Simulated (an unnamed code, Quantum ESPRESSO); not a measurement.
# HoTe (Fm-3m): faulty phonon inputs

Wanted: the program's answer to mistakes in the inputs for HoTe (Fm-3m).

Calculated with Quantum ESPRESSO 7.5; DFT PBEsol, scalar-relativistic, plane waves, PseudoDojo norm-conserving, 4f in core pseudopotentials.

Most raw output is cut from this account.

## 1. Set-up

The structure is cubic, space group Fm-3m (No. 225). The conventional cell has a = 6.029 Å, b = 6.029 Å, c = 6.029 Å, α = 90.00°, β = 90.00°, γ = 90.00°. Nearest to Ho lie 6 Te at 3.01 Å. Nearest to Te lie 6 Ho at 3.01 Å. Farther neighbours and most contacts between anions are not listed.

## 2. Self-consistent run for the response

Perturbation theory inherits every error of the wavefunctions, so the threshold is set near the limit of the arithmetic. Occupations are smeared.

Input file scf.in:

```
&CONTROL
  calculation = 'scf'
  prefix      = 'x'
  outdir      = './tmp'
  pseudo_dir  = './pseudo'
  tprnfor     = .true.
  tstress     = .true.
/
&SYSTEM
  ibrav       = 2
  celldm(1)   = 11.39373773
  nat         = 2
  ntyp        = 2
  ecutwfc     = 68.0
  input_dft   = 'pbesol'
  occupations = 'smearing'
  smearing    = 'mv'
  degauss     = 0.02
/
&ELECTRONS
  conv_thr         = 1.0d-12
  mixing_beta      = 0.7
  electron_maxstep = 100
/
ATOMIC_SPECIES
 Ho    164.9303  Ho.upf
 Te    127.6000  Te.upf
ATOMIC_POSITIONS crystal
 Ho     0.000000000   0.000000000   0.000000000
 Te     0.500000000   0.500000000   0.500000000
K_POINTS automatic
 10 10 10 0 0 0
```

Launch:

```sh
$ OMP_NUM_THREADS=1 mpirun -n 4 pw.x -nk 4 -in scf.in > scf.out
```

Elapsed: 14 s, on 4 MPI ranks of Intel Xeon Platinum 8488C (Sapphire Rapids), shared host.

Read from the output:

```
volume per atom   : 27.40 Å³
pressure          : -0.1720 GPa
gap on the k-mesh : 0 eV
```

The cell stands at -0.17 GPa, close enough for phonons.

## 3. Linear response at Γ

At q = 0 one unit cell holds all displacements; symmetry groups them into irreducible representations that are solved one by one. With smeared occupations no response to a homogeneous field can be asked.

Input file ph.in:

```
phonons
&INPUTPH
  prefix       = 'x'
  outdir       = './tmp'
  fildyn       = 'g.dyn'
  tr2_ph       = 1.0d-18
  alpha_mix(1) = 0.4
  nmix_ph      = 8
/
0.000000000 0.000000000 0.000000000
```

Launch:

```sh
$ OMP_NUM_THREADS=1 mpirun -n 4 ph.x -nk 4 -in ph.in > ph.out
```

Wall time 3.8 min (4 MPI ranks); 15 min of CPU time.

Read from the output:

| Item | Value |
| --- | --- |
| largest acoustic frequency at the zone centre before the sum rule | -2.69 cm⁻¹ |
| highest optical zone-centre mode (no LO-TO term) | 155.1 cm⁻¹ |
| lowest optical zone-centre mode | 155.1 cm⁻¹ |

The acoustic modes at Γ come out as far as 2.7 cm⁻¹ from zero, where they should vanish, a small numerical error.

## 4. Self-consistent run for the response: the stress asked of a hybrid functional under k-point pools

scf.in: that of step 2 with these lines changed.

```diff
@@ -14,3 +14,3 @@
   ecutwfc     = 68.0
-  input_dft   = 'pbesol'
+  input_dft   = 'pbe0'
   occupations = 'smearing'
@@ -20,5 +20,5 @@
 &ELECTRONS
-  conv_thr         = 1.0d-12
+  conv_thr         = 1.0d-10
   mixing_beta      = 0.7
-  electron_maxstep = 100
+  electron_maxstep = 60
 /
@@ -31,2 +31,2 @@
 K_POINTS automatic
- 10 10 10 0 0 0
+ 2 2 2 0 0 0
```

Launch:

```sh
$ OMP_NUM_THREADS=1 mpirun -n 4 pw.x -nk 2 -in scf.in > scf.out
```

Wall time 0.8 s (4 MPI ranks).

The program refused the input: “Error in routine setup (1): stress for hybrid functionals not available with pools”.

The fault: the stress asked of a hybrid functional under k-point pools.

Without stress or pools pw.x would run, but ph.x has no response for exact exchange either; displaced cells are the way.

## 5. Linear response at Γ: no slash after the namelist

A fault is put into the input on purpose.

It starts from a fresh copy of the ground state of step 2.

Input file ph.in:

```
phonons
&INPUTPH
  prefix       = 'x'
  outdir       = './tmp'
  fildyn       = 'b.dyn'
  tr2_ph       = 1.0d-18
  alpha_mix(1) = 0.4
  nmix_ph      = 8

0.000000000 0.000000000 0.000000000
```

Launch:

```sh
$ OMP_NUM_THREADS=1 mpirun -n 4 ph.x -nk 4 -in ph.in > ph.out
```

The job ended after 0.68 s (4 MPI ranks).

The program refused the input: “Error in routine read_namelists (1): bad line in namelist &inputph: "0.000000000 0.000000000 0.000000000" (error could be in the previous line)”.

The fault: no slash after the namelist.

A Fortran namelist ends with a slash.

## 6. What came out

| Quantity | Value |
| --- | --- |
| The stress asked of a hybrid functional under k-point pools (pw.x) | refused: Error in routine setup (1): stress for hybrid functionals not available with pools |
| No slash after the namelist (ph.x) | refused: Error in routine read_namelists (1): bad line in namelist &inputph: "0.000000000 0.000000000 0.000000000" (error could be in the previous line) |

In words: An error message ends the chain for the stress asked of a hybrid functional under k-point pools and no slash after the namelist.

[Host names and launcher messages were left out of these logs when they were recorded.]

[Logs are printed without paths, hosts, clocks, repeated set-up lines and the standing remarks that a program may print on its own settings, such as how far it seeks lower states.]

[Hosts, paths, dates, database ids (printed as entryN), source tags and the programs' standing remarks are cut or masked in the printed files.]
